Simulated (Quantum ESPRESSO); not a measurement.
# CrAgS2: which magnetic order is lowest, part 2 of 2

Wanted: the moments of CrAgS2 and the energy of each order that was tried.

Quantum ESPRESSO 7.5; PBE with U = 3.5 eV on Cr d (ortho-atomic projectors); plane waves with GBRV 1.5 PBE potentials, no spin-orbit coupling.

So far, absolute magnetization (μB): step 2 (run 1 (ferro +)) 3.71.

The database entry behind the starting cell differs from later determinations by our own check (c about 0.3 % short), so it need not match the best structure at ambient conditions.

### Step 3. Run 2 (antiferro q=(0,0,1/2) +−)

This order needs a doubled cell of 8 atoms. The wavevector q is in fractions of the reciprocal vectors of the crystal's primitive cell, as the cells of these inputs are built from it; moments change sign between cells as cos(2π q·R).

Input file pw.in:

```
&CONTROL
  calculation = 'scf'
  prefix = 'pwscf'
  outdir = './tmp'
  pseudo_dir = './pseudo'
  disk_io = 'nowf'
/
&SYSTEM
  ibrav = 0
  celldm(1) = 8
  nat = 8
  ntyp = 4
  ecutwfc = 40
  ecutrho = 280
  nbnd = 58
  occupations = 'smearing'
  smearing = 'fd'
  degauss = 0.00367493
  nspin = 2
  starting_magnetization(1) = 0.2143
  starting_magnetization(2) = -0.2143
  starting_magnetization(3) = 0
  starting_magnetization(4) = 0
/
&ELECTRONS
  conv_thr = 1.6d-08
  electron_maxstep = 150
  mixing_beta = 0.3
/
ATOMIC_SPECIES
Cr1    51.9961 cr_pbe_v1.5.uspp.F.UPF
Cr2    51.9961 cr_pbe_v1.5.uspp.F.UPF
Ag    107.8682 ag_pbe_v1.4.uspp.F.UPF
S      32.0600 s_pbe_v1.4.uspp.F.UPF
CELL_PARAMETERS alat
   0.4130705092666    0.2384863697119    1.6126450316025
  -0.4130705092666    0.2384863697119    1.6126450316025
   0.0000000000000   -0.9539454788947    3.2252900632050
ATOMIC_POSITIONS crystal
Cr1     0.0000000000    0.0000000000    0.0000000000
Cr2     0.0000000000    0.0000000000    0.5000000000
Ag      0.1560000000    0.1560000000    0.0780000000
Ag      0.1560000000    0.1560000000    0.5780000000
S       0.2713000000    0.2713000000    0.1356500000
S       0.2713000000    0.2713000000    0.6356500000
S       0.7341000000    0.7341000000    0.3670500000
S       0.7341000000    0.7341000000    0.8670500000
K_POINTS automatic
8 8 4 0 0 0
HUBBARD {ortho-atomic}
U Cr1-3d 3.5000
U Cr2-3d 3.5000
```

Run with:

```console
$ OMP_NUM_THREADS=1 mpirun -n 4 pw.x -nk 4 -in pw.in > pw.out
```

What it wrote:

```text
[banner, memory and clock lines left out]
Program PWSCF v.7.5 starts

     Message from routine setup:
     using ibrav=0 with symmetry is DISCOURAGED, use correct ibrav instead

     bravais-lattice index     =            0
     lattice parameter (alat)  =       8.0000  a.u.
     unit-cell volume          =     976.0628 (a.u.)^3
     number of atoms/cell      =            8
     number of atomic types    =            4
     number of electrons       =        90.00
     number of Kohn-Sham states=           58
     kinetic-energy cutoff     =      40.0000  Ry
     charge density cutoff     =     280.0000  Ry
     scf convergence threshold =      1.6E-08
     mixing beta               =       0.3000
     number of iterations used =            8  plain     mixing
     Exchange-correlation=  SLA  PW   PBX  PBC
                           (   1   4   3   4   0   0   0)
     Hubbard projectors: ortho-atomic
     Hubbard parameters of DFT+U (Dudarev formulation) in eV:
     U(Cr1-3d) =  3.5000
     U(Cr2-3d) =  3.5000

     Internal variables: lda_plus_u =T, lda_plus_u_kind = 0

     Internal variables: orbital_resolved =F, hub_pot_fix =F, apply_U = F

     celldm(1)=   8.000000  celldm(2)=   0.000000  celldm(3)=   0.000000
     celldm(4)=   0.000000  celldm(5)=   0.000000  celldm(6)=   0.000000

     crystal axes: (cart. coord. in units of alat)
               a(1) = (   0.413071   0.238486   1.612645 )
               a(2) = (  -0.413071   0.238486   1.612645 )
               a(3) = (   0.000000  -0.953945   3.225290 )

     reciprocal axes: (cart. coord. in units 2 pi/alat)
               b(1) = (  1.210447  0.698852  0.206700 )
               b(2) = ( -1.210447  0.698852  0.206700 )
               b(3) = ( -0.000000 -0.698852  0.103350 )

     PseudoPot. # 1 for Cr read from file:
     cr_pbe_v1.5.uspp.F.UPF
     Pseudo is Ultrasoft + core correction, Zval = 14.0

     PseudoPot. # 2 for Cr read from file:
     cr_pbe_v1.5.uspp.F.UPF
     Pseudo is Ultrasoft + core correction, Zval = 14.0

     PseudoPot. # 3 for Ag read from file:
     ag_pbe_v1.4.uspp.F.UPF
     Pseudo is Ultrasoft + core correction, Zval = 19.0

     PseudoPot. # 4 for S  read from file:
     s_pbe_v1.4.uspp.F.UPF
     Pseudo is Ultrasoft + core correction, Zval =  6.0

     atomic species   valence    mass     pseudopotential
     Cr1              14.00    51.99610     Cr( 1.00)
     Cr2              14.00    51.99610     Cr( 1.00)
     Ag               19.00   107.86820     Ag( 1.00)
     S                 6.00    32.06000     S ( 1.00)

     Starting magnetic structure
     atomic species   magnetization
     Cr1             0.214
     Cr2            -0.214
     Ag              0.000
     S               0.000

      2 Sym. Ops. (no inversion) found

   Cartesian axes

     site n.     atom                  positions (alat units)
         1        Cr1    tau(   1) = (   0.0000000   0.0000000   0.0000000  )
         2        Cr2    tau(   2) = (   0.0000000  -0.4769727   1.6126450  )
         3        Ag     tau(   3) = (   0.0000000  -0.0000000   0.7547179  )
         4        Ag     tau(   4) = (   0.0000000  -0.4769727   2.3673629  )
         5        S      tau(   5) = (  -0.0000000  -0.0000000   1.3125318  )
         6        S      tau(   6) = (  -0.0000000  -0.4769727   2.9251768  )
         7        S      tau(   7) = (  -0.0000000  -0.0000000   3.5515282  )
         8        S      tau(   8) = (  -0.0000000  -0.4769727   5.1641732  )

     number of k points=    78  Fermi-Dirac smearing, width (Ry)=  0.0037
                       cart. coord. in units 2pi/alat
        k(    1) = (   0.0000000   0.0000000   0.0000000), wk =   0.0039062
        k(    2) = (  -0.0000000  -0.1747130   0.0258375), wk =   0.0078125
        k(    3) = (   0.0000000   0.3494260  -0.0516749), wk =   0.0039062
        k(    4) = (  -0.1513059   0.0873565   0.0258375), wk =   0.0156250
        k(    5) = (  -0.1513059  -0.0873565   0.0516749), wk =   0.0156250
        [... 73 further k-points ...]

     Dense  grid:    77257 G-vectors     FFT dimensions: (  72,  72, 144)

     Smooth grid:    33311 G-vectors     FFT dimensions: (  60,  60, 120)

     Check: negative core charge=   -0.000003
     Generating pointlists ...
     new r_m :   0.2325 (alat units)  1.8597 (a.u.) for type    1
     new r_m :   0.2325 (alat units)  1.8597 (a.u.) for type    2
     new r_m :   0.2301 (alat units)  1.8408 (a.u.) for type    3
     new r_m :   0.2301 (alat units)  1.8408 (a.u.) for type    4

     Initial potential from superposition of free atoms

     starting charge      86.9997, renormalised to      90.0000

     negative rho (up, down):  1.417E-03 1.417E-03

     STARTING HUBBARD OCCUPATIONS:

     =================== HUBBARD OCCUPATIONS ===================
     ------------------------ ATOM    1 ------------------------
     Tr[ns(  1)] (up, down, total) =   3.40000  0.00000  3.40000
     Atomic magnetic moment for atom   1 =   3.40000
     [... lines left out ...]
     ------------------------ ATOM    2 ------------------------
     Tr[ns(  2)] (up, down, total) =   0.00000  3.40000  3.40000
     Atomic magnetic moment for atom   2 =  -3.40000
     [... lines left out ...]
     Number of occupied Hubbard levels =    6.8000

     Atomic wfc used for Hubbard projectors are orthogonalized

     Starting wfcs are   62 randomized atomic wfcs

     Self-consistent Calculation

     iteration #  1     ecut=    40.00 Ry     beta= 0.30
     Davidson diagonalization with overlap
     ethr =  1.00E-02,  avg # of iterations =  5.3

     =================== HUBBARD OCCUPATIONS ===================
     ------------------------ ATOM    1 ------------------------
     Tr[ns(  1)] (up, down, total) =   4.85501  3.77207  8.62708
     Atomic magnetic moment for atom   1 =   1.08294
     [... lines left out ...]
     ------------------------ ATOM    2 ------------------------
     Tr[ns(  2)] (up, down, total) =   3.77083  4.85506  8.62589
     Atomic magnetic moment for atom   2 =  -1.08424
     [... lines left out ...]
     Number of occupied Hubbard levels =   17.2530

     negative rho (up, down):  2.575E-04 2.565E-04

     total energy              =    -992.82573537 Ry
     estimated scf accuracy    <     104.06520210 Ry

     total magnetization       =     0.00 Bohr mag/cell
     absolute magnetization    =     3.11 Bohr mag/cell

     iteration #  2     ecut=    40.00 Ry     beta= 0.30
     Davidson diagonalization with overlap
     ethr =  1.00E-02,  avg # of iterations =  4.4

     negative rho (up, down):  6.471E-04 6.463E-04

     total energy              =   -1031.25525030 Ry
     estimated scf accuracy    <     187.92306746 Ry

     total magnetization       =     0.00 Bohr mag/cell
     absolute magnetization    =     0.22 Bohr mag/cell

     [... further iterations left out ...]

     iteration # 20     ecut=    40.00 Ry     beta= 0.30
     Davidson diagonalization with overlap
     ethr =  7.46E-11,  avg # of iterations =  2.8

     negative rho (up, down):  4.236E-03 4.236E-03

     total energy              =   -1038.61936015 Ry
     estimated scf accuracy    <       0.00000002 Ry

     total magnetization       =    -0.00 Bohr mag/cell
     absolute magnetization    =     7.15 Bohr mag/cell

     iteration # 21     ecut=    40.00 Ry     beta= 0.30
     Davidson diagonalization with overlap
     ethr =  2.19E-11,  avg # of iterations =  2.8

     negative rho (up, down):  4.236E-03 4.236E-03

     Magnetic moment per site  (integrated on atomic sphere of radius R)
     atom   1 (R=0.232)  charge= 11.8291  magn=  2.8863
     atom   2 (R=0.232)  charge= 11.8291  magn= -2.8863
     atom   3 (R=0.230)  charge= 16.4197  magn=  0.0006
     atom   4 (R=0.230)  charge= 16.4197  magn= -0.0006
     atom   5 (R=0.230)  charge=  4.0479  magn= -0.0435
     atom   6 (R=0.230)  charge=  4.0479  magn=  0.0435
     atom   7 (R=0.230)  charge=  4.0157  magn=  0.0320
     atom   8 (R=0.230)  charge=  4.0157  magn= -0.0320

     End of self-consistent calculation

     =================== HUBBARD OCCUPATIONS ===================
     ------------------------ ATOM    1 ------------------------
     Tr[ns(  1)] (up, down, total) =   3.83369  0.55215  4.38584
     Atomic magnetic moment for atom   1 =   3.28154
     [... lines left out ...]
     ------------------------ ATOM    2 ------------------------
     Tr[ns(  2)] (up, down, total) =   0.55215  3.83369  4.38584
     Atomic magnetic moment for atom   2 =  -3.28153
     [... lines left out ...]
     Number of occupied Hubbard levels =    8.7717

     Number of k-points >= 100: set verbosity='high' to print the bands.

     the Fermi energy is    10.5829 ev

!    total energy              =   -1038.61936016 Ry
     estimated scf accuracy    <          3.1E-09 Ry
     smearing contrib. (-TS)   =      -0.00000038 Ry
     internal energy E=F+TS    =   -1038.61935979 Ry

     The total energy is F=E-TS. E is the sum of the following terms:
     one-electron contribution =    -567.48975562 Ry
     hartree contribution      =     317.16581484 Ry
     xc contribution           =    -137.11820100 Ry
     ewald contribution        =    -651.43877931 Ry
     Hubbard energy            =       0.26156130 Ry

     total magnetization       =     0.00 Bohr mag/cell
     absolute magnetization    =     7.15 Bohr mag/cell

     convergence has been achieved in  21 iterations
```

It took 14 min on 4 MPI ranks of Intel Xeon Platinum 8488C (Sapphire Rapids), shared host; peak memory 2 GiB.

Spin moment in the atom's sphere by atom:

| atom | spin moment in the atom's sphere (μB) |
| --- | --- |
| Cr1 | 2.89 |
| Cr2 | -2.89 |
| Ag3 | 0.00 |
| Ag4 | 0.00 |
| S5 | -0.04 |
| S6 | 0.04 |
| S7 | 0.03 |
| S8 | -0.03 |

This step gave:

* smearing term TS: 5.14e-6 eV
* magnetization: 0 μB
* absolute magnetization: 7.154 μB
* final state: antiferromagnetic

### Step 4. Run 3, typed as no spin polarisation

Input file pw.in:

```
&CONTROL
  calculation = 'scf'
  prefix = 'pwscf'
  outdir = './tmp'
  pseudo_dir = './pseudo'
  disk_io = 'nowf'
/
&SYSTEM
  ibrav = 0
  celldm(1) = 8
  nat = 4
  ntyp = 3
  ecutwfc = 40
  ecutrho = 280
  nbnd = 31
  occupations = 'smearing'
  smearing = 'fd'
  degauss = 0.00367493
/
&ELECTRONS
  conv_thr = 8d-09
  electron_maxstep = 150
  mixing_beta = 0.3
/
ATOMIC_SPECIES
Cr     51.9961 cr_pbe_v1.5.uspp.F.UPF
Ag    107.8682 ag_pbe_v1.4.uspp.F.UPF
S      32.0600 s_pbe_v1.4.uspp.F.UPF
CELL_PARAMETERS alat
   0.4130705092666    0.2384863697119    1.6126450316025
  -0.4130705092666    0.2384863697119    1.6126450316025
   0.0000000000000   -0.4769727394473    1.6126450316025
ATOMIC_POSITIONS crystal
Cr      0.0000000000    0.0000000000    0.0000000000
Ag      0.1560000000    0.1560000000    0.1560000000
S       0.2713000000    0.2713000000    0.2713000000
S       0.7341000000    0.7341000000    0.7341000000
K_POINTS automatic
8 8 8 0 0 0
HUBBARD {ortho-atomic}
U Cr-3d 3.5000
```

What it wrote:

```text
     [... lines left out ...]
Program PWSCF v.7.5 starts
     [... lines left out ...]
     number of atoms/cell      =            4
     [... lines left out ...]
     number of electrons       =        45.00
     number of Kohn-Sham states=           31
     kinetic-energy cutoff     =      40.0000  Ry
     charge density cutoff     =     280.0000  Ry
     scf convergence threshold =      8.0E-09
     [... lines left out ...]
      6 Sym. Ops. (no inversion) found
     [... lines left out ...]
     number of k points=    65  Fermi-Dirac smearing, width (Ry)=  0.0037
     [... lines left out ...]
     iteration # 22     ecut=    40.00 Ry     beta= 0.30
     [... lines left out ...]
     Tr[ns(  1)] =   4.56851
     [... lines left out ...]
     the Fermi energy is    10.4489 ev
!    total energy              =    -519.05945922 Ry
     estimated scf accuracy    <          1.2E-09 Ry
     smearing contrib. (-TS)   =      -0.00526267 Ry
     [... lines left out ...]
     convergence has been achieved in  22 iterations
```

Wall time 90 s (4 MPI ranks); peak memory 0.62 GiB; 6 min of CPU time.

Numbers from this step:

| Quantity | Value |
| --- | --- |
| smearing term TS | 0.07160 eV |
| final state | non-magnetic (no spin polarisation) |

### Step 5. An input with a fault

As a test, an input with a fault in it is run.

Input file pw.in:

```
&CONTROL
  calculation = 'scf'
  prefix = 'pwscf'
  outdir = './tmp'
  pseudo_dir = './pseudo'
  disk_io = 'nowf'
/
&SYSTEM
  ibrav = 0
  nat = 4
  ntyp = 3
  ecutwfc = 40
  ecutrho = 280
  nbnd = 33
  occupations = 'smearing'
  smearing = 'fd'
  degauss = 0.00367493
  nspin = 2
  starting_magnetization(1) = 0.2143
  starting_magnetization(2) = 0
  starting_magnetization(3) = 0
/
&ELECTRONS
  conv_thr = 8d-09
  electron_maxstep = 100
  mixing_beta = 0.003
  mixing_ndim = 1
/
ATOMIC_SPECIES
Cr     51.9961 cr_pbe_v1.5.uspp.F.UPF
Ag    107.8682 ag_pbe_v1.4.uspp.F.UPF
S      32.0600 s_pbe_v1.4.uspp.F.UPF
CELL_PARAMETERS angstrom
   1.7487000000    1.0096124157    6.8270000000
  -1.7487000000    1.0096124157    6.8270000000
   0.0000000000   -2.0192248315    6.8270000000
ATOMIC_POSITIONS crystal
Cr      0.0000000000    0.0000000000    0.0000000000
Ag      0.1560000000    0.1560000000    0.1560000000
S       0.2713000000    0.2713000000    0.2713000000
S       0.7341000000    0.7341000000    0.7341000000
K_POINTS automatic
8 8 8 0 0 0
HUBBARD {ortho-atomic}
U Cr-3d 3.5000
```

What it wrote:

```text
     [... lines left out ...]
Program PWSCF v.7.5 starts
     [... lines left out ...]
     number of atoms/cell      =            4
     [... lines left out ...]
     number of electrons       =        45.00
     number of Kohn-Sham states=           33
     kinetic-energy cutoff     =      40.0000  Ry
     charge density cutoff     =     280.0000  Ry
     scf convergence threshold =      8.0E-09
     [... lines left out ...]
      6 Sym. Ops. (no inversion) found
     [... lines left out ...]
     number of k points=    65  Fermi-Dirac smearing, width (Ry)=  0.0037
     [... lines left out ...]
     iteration # 31     ecut=    40.00 Ry     beta= 0.00
     [... lines left out ...]
[key lines of the parts left out:]
total energy              =    -519.40895202 Ry
total magnetization       =     3.02 Bohr mag/cell
```

It took 4 min on 4 MPI ranks; peak memory 0.84 GiB.

Residual by cycle:

cycle, log10 residual and a bar from the least value:
```
        1        2.8 ##############################
        4        2.4 #######################
        6        2.1 ##################
        9        1.4 ######
       12        1.3 ######
       14        1.3 #####
       17        1.2 ####
       19        1.2 ###
       22        1.1 ##
       25        1.1 #
       27        1.0 #
       30        1.0
```

The run was cut off at its time limit.

After 30 cycles the residual stands at 9.6.

The fault put into the input: mixing far too weak.

### Step 6. The states side by side

An order is kept where moments of 0.15 μB or more survive with the typed signs; meshes match where a doubled cell samples the same k points as the first cell.

Orders:

| start | final state | typed order kept | energy over the lowest (meV a seeded atom) | largest site moment (μB) | net moment (μB a cell of the first run) | mesh matched | CPU time (s) |
| --- | --- | --- | --- | --- | --- | --- | --- |
| ferro + | ferromagnetic | yes | 0 | 2.938 | 3 | yes | 628.9 |
| antiferro q=(0,0,1/2) +- | antiferromagnetic | yes | 33.69 | 2.886 | 0 | yes | 3403 |
| no spin polarisation | non-magnetic | - | 3438 | 0 | 0 | yes | 359.4 |

### Step 7. Occupations of the corrected shells in the lowest state

Occupations of the Hubbard shells:

| block | type | shell | spin | electrons | occupation numbers |
| --- | --- | --- | --- | --- | --- |
| 1 | Cr | 3d | up | 3.859 | 0.465 0.465 0.976 0.977 0.977 |
| 1 | Cr | 3d | down | 0.5289 | 0.037 0.042 0.042 0.204 0.204 |

### Step 8. Outcome

- lowest state found: ferromagnetic (from ferro +)
- largest site moment: 2.94 μB
- next state with moments: antiferromagnetic, 33.7 meV a seeded atom higher
- state without moments (under the same U): 3438 meV a seeded atom higher

Under a U the spinless run pays the Hubbard penalty of a partly filled shell, so its energy overstates what forming the moments gains. This is the lowest of 3 collinear or spinless starts, no proof of the ground state. In another run degenerate orbitals of a corrected shell are partly filled, so under the U its energy may be too high.

[Logs and program files are shortened in this print: banners, set-up blocks, solver, clock and traceback lines can be left out without a mark of their own.]

[Logs are printed without paths, hosts, clocks, repeated set-up lines and the standing remarks that a program may print on its own settings, such as how far it seeks lower states.]

[Hosts, paths, dates, database ids (printed as entryN), source tags and the programs' standing remarks are cut or masked in the printed files.]

[Where a cell is said to come from a database of computed structures, the database is the Materials Project.]
